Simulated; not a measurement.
**TlF: complex band structure**

Aim: the decay constants that govern tunnelling through TlF.

Method: PBE DFT, plane waves, PAW files, in the first sound run; inputs show where later runs differ.

Most raw output is cut from this account.

### 1. The starting structure

It takes space group Fm-3m (No. 225, cubic). Conventional cell: a = 5.548 Å, b = 5.548 Å, c = 5.548 Å, α = 90.00°, β = 90.00°, γ = 90.00°. Tl has 6 F at 2.77 Å nearest. Nearest to F lie 6 Tl at 2.77 Å. Farther neighbours and most contacts between anions are not listed.

### 2. Band edges

The energy window and the wavevectors of the next steps follow from the band edges, so these are searched first, off the mesh as well.

File input.yaml:

```yaml
crystal:
  lattice:
    - [0.0, 2.7741221453, 2.7741221453]
    - [2.7741221453, 0.0, 2.7741221453]
    - [2.7741221453, 2.7741221453, 0.0]
  atoms:
    - { symbol: Tl, position: [0.0, 0.0, 0.0] }
    - { symbol: F, position: [0.5, 0.5, 0.5] }
kpoints:
  mp_grid: { grid: [7, 7, 7] }
  band_path: { path: [VBM, CBM], npoints: 30 }
scf:
  occupations: { method: fixed }
hamiltonian:
  xc: pbe
output:
  eigenvalues: true
```

Started as:

```sh
$ dft run input.yaml --threads 2 --pin off --max-ram 4096MiB --backend cpu --events-out ev --progress --plain --runs-dir out
```

The job ended after 3.1 s (2 threads of Arm Neoverse N1, shared host; peak memory 0.25 GiB).

This step gave:

* free energy: -12253.1082 eV
* Fermi energy: 5.504 eV
* gap on the k-mesh: 2.647 eV
* gap on path: 2.004 eV, by band count; negative where bands overlap
* direct gap on path: 2.004 eV
* edge places on path: 0, 0 1/A along the path

Levels at VBM (eV): -4.93, -2.13, -2.13, 0.20, 2.21, 7.69, 7.69.

The searched edges give 2.00 eV, under the 2.65 eV of the mesh, which misses an edge.

### 3. Decaying states in the gap, plane (110), k-mesh 11×11×11

This step: PBE DFT, plane waves, PAW files; complex bands by layer matching along the plane's normal.

The same crystal is laid in a cell whose first two vectors span the (110) plane (indices of the standard conventional cell, whose axes can be ordered otherwise than in the bulk input). At fixed energy and wavevector in the plane the solver finds all kz, real and complex. A few wavevectors are listed, (0, 0), (0, -0.5) and (-0.5, -0.5) in units of the plane's reciprocal vectors; the slowest state needn't be among them.

File input.yaml:

```yaml
crystal:
  lattice:
    - [3.9232011616, 0.0, 0.0]
    - [0.0, 5.5482442906, 0.0]
    - [1.9616005808, 2.7741221453, 1.9616005808]
  atoms:
    - { symbol: Tl, position: [0.0, 0.0, 0.0] }
    - { symbol: F, position: [0.0, 0.5, 0.0] }
kpoints:
  mp_grid: { grid: [11, 11, 11] }
scf:
  occupations: { method: fixed }
hamiltonian:
  xc: pbe
output:
  eigenvalues: true
  transmission:
    leads: [[0, 0]]
    kpoints: [[0.0, 0.0], [0.0, -0.5], [-0.5, -0.5]]
    e_range: [-1.0, 3.0]
    de: 0.07
```

The job ended after 46 s (2 threads; peak memory 0.46 GiB).

Numbers from this step:

* free energy: -12253.1081 eV
* Fermi energy: 5.614 eV
* gap on the k-mesh: 2.288 eV
* level to which the leads are filled: 1.144 eV from the Fermi level
* decay constant at the filling level, zone centre: 0.2783 Å⁻¹
* decay constant at the filling level, slowest listed point: 0.171 Å⁻¹

K parallel (0, 0); values up to 1.5 1/Å, a degenerate pair printed once or twice; energies at which all values exceed this have no row. Table of Im kz of the slowest decaying states by energy, zero at the highest filled level on the SCF mesh:

```
energy (eV)  decay 1 (Å⁻¹)  decay 2 (Å⁻¹)  decay 3 (Å⁻¹)  decay 4 (Å⁻¹)
    -1.0000          0.650           1.03           1.12           1.30
    -0.7200          0.687           1.05           1.14           1.29
    -0.5100          0.710           1.06           1.16           1.28
    -0.2300          0.115          0.736           1.08           1.18
    -0.0200          0.175          0.753           1.09           1.20
     0.2600          0.221          0.771           1.10           1.22
     0.4700          0.244          0.782           1.11           1.24
     0.7500          0.264          0.795           1.12           1.24
     1.0300          0.275          0.806           1.13           1.22
     1.2400          0.279          0.812           1.14           1.22
     1.5200          0.280          0.819           1.15           1.20
     1.7300          0.277          0.822           1.16           1.19
     2.0100          0.268          0.825           1.18           1.19
     2.2200          0.258          0.827           1.17           1.20
     2.5000          0.240          0.827           1.04           1.16
     2.7800          0.215          0.826          0.883           1.14
```

K parallel (0, -0.5); values up to 1.5 1/Å, a degenerate pair printed once or twice; energies at which all values exceed this have no row. Table of Im kz of the slowest decaying states by energy, zero at the highest filled level on the SCF mesh:

```
energy (eV)  decay 1 (Å⁻¹)  decay 2 (Å⁻¹)  decay 3 (Å⁻¹)  decay 4 (Å⁻¹)
      -1.00          0.644          0.803           1.18           1.37
      -0.86          0.664          0.830           1.19           1.36
      -0.65          0.690          0.867           1.20           1.34
      -0.51          0.705          0.889           1.21           1.33
      -0.37          0.718          0.910           1.22           1.32
      -0.23          0.730          0.929           1.22           1.30
      -0.02          0.747          0.956           1.23           1.29
       0.12         0.0467          0.756          0.972           1.24
       0.26          0.106          0.765          0.988           1.25
       0.47          0.145          0.776           1.01           1.24
       0.61          0.159          0.782           1.02           1.23
       0.75          0.168          0.788           1.04           1.22
       0.89          0.173          0.793           1.05           1.21
       1.10          0.173          0.800           1.06           1.19
       1.24          0.169          0.804           1.07           1.18
       1.38          0.161          0.807           1.08           1.16
       1.52          0.150          0.810           1.09           1.15
       1.73          0.126          0.813           1.10           1.13
       1.87          0.102          0.814           1.10           1.12
       2.01         0.0647          0.815           1.10           1.11
       2.22          0.816           1.08           1.11           1.37
       2.36          0.816           1.07           1.12           1.38
       2.50          0.816           1.05           1.12           1.39
       2.64          0.815           1.04           1.12           1.40
       2.85          0.813           1.02           1.12           1.43
       2.99          0.811          0.999           1.12           1.44
```

K parallel (0, -0.5). The Re kz of states that move upwards by energy, zero at the highest filled level on the SCF mesh:

```
energy (eV)  channel 1 (Å⁻¹)  channel 2 (Å⁻¹)
      -1.00            -1.26            0.339
      -0.79            -1.17            0.428
      -0.65            -1.12            0.480
      -0.44            -1.05            0.553
      -0.23           -0.978            0.624
      -0.02           -0.897            0.705
       0.12                -                -
       0.33                -                -
       0.54                -                -
       0.68                -                -
       0.89                -                -
       1.10                -                -
       1.31                -                -
       1.45                -                -
       1.66                -                -
       1.87                -                -
       2.01                -                -
       2.22           -0.720            0.882
       2.43           -0.663            0.938
       2.64           -0.620            0.982
       2.78           -0.594             1.01
       2.99           -0.558             1.04
```

K parallel (-0.5, -0.5); values up to 1.5 1/Å, a degenerate pair printed once or twice; energies at which all values exceed this have no row. Im kz of the slowest decaying states against energy, zero at the highest filled level on the SCF mesh:

```
energy (eV)  decay 1 (Å⁻¹)  decay 2 (Å⁻¹)  decay 3 (Å⁻¹)  decay 4 (Å⁻¹)
    -1.0000          0.266          0.385           1.11           1.23
    -0.7200          0.398           1.09           1.22              -
    -0.5100          0.403           1.09           1.21              -
    -0.2300          0.404           1.07           1.19              -
    -0.0200          0.401           1.06           1.17           1.50
     0.2600          0.234          0.391           1.05           1.14
     0.4700          0.346          0.379           1.04           1.11
     0.7500          0.358          0.451           1.03           1.08
     1.0300          0.330          0.538           1.02           1.03
     1.2400          0.303          0.598          0.995           1.00
     1.5200          0.256          0.673          0.940          0.991
     1.7300          0.208          0.728          0.896          0.980
     2.0100          0.104          0.799          0.833          0.965
     2.2200          0.784          0.849          0.954           1.40
     2.5000          0.720          0.910          0.939           1.39
     2.7800          0.658          0.923          0.965           1.37
```

At the listed wavevectors the last open channel is at +0.05 eV and the next at +2.15 eV on the grid. At +1.17 eV, the grid energy nearest the filling level (the middle of the gap on the SCF mesh), the slowest state at the listed wavevectors decays with κ = 0.171 Å⁻¹, its amplitude falling by e over 5.8 Å. Through 1 nm of this crystal that state's transmission falls by exp(−2 × 0.171 Å⁻¹ × 10 Å) = 0.033.

### 4. Decay over the two-dimensional zone

The listed points could miss the slowest state, so one energy near mid-gap is solved on a mesh of 16×12.

input.yaml, the sections that differ from step 3:

```yaml
output:
  eigenvalues: true
  transmission: { leads: [[0, 0]], kmesh: [16, 12], e_range: [1.0, 1.01], de: 0.05 }
# crystal, kpoints, scf, hamiltonian: as in step 3
```

Run time: 60 s. Hardware: 2 threads; peak memory 0.42 GiB.

Numbers from this step:

```
least decay constant on the mesh : 0.1736 Å⁻¹
```

Slowest decay constant (1/Å; 0 where a channel is open) over k1 and k2. At 1.0000 eV from the Fermi level.

Ten even steps from '0' (0.174) to '9' (0.559):
```
4678841000148876
7588852101258885
8689953111359986
8799963222369997
9799974222479997
9799974323479997
9799974222479997
8799963222369997
8689953111359986
7588852101258885
4678841000148876
4778941000149877
```
Columns: k1 (b1) from -0.5 to 0.438; rows upwards: k2 (b2) from -0.5 to 0.417.

The least value on the mesh is 0.174 Å⁻¹ at +1.00 eV. At that energy the listed points give about 0.174 Å⁻¹ by interpolation, so the mesh holds no clearly slower state.

[end of part 1 of 2]

[Logs are printed without paths, hosts, clocks, repeated set-up lines and the standing remarks that a program may print on its own settings, such as how far it seeks lower states.]

[Hosts, paths, dates, database ids (printed as entryN), source tags and the programs' standing remarks are cut or masked in the printed files.]
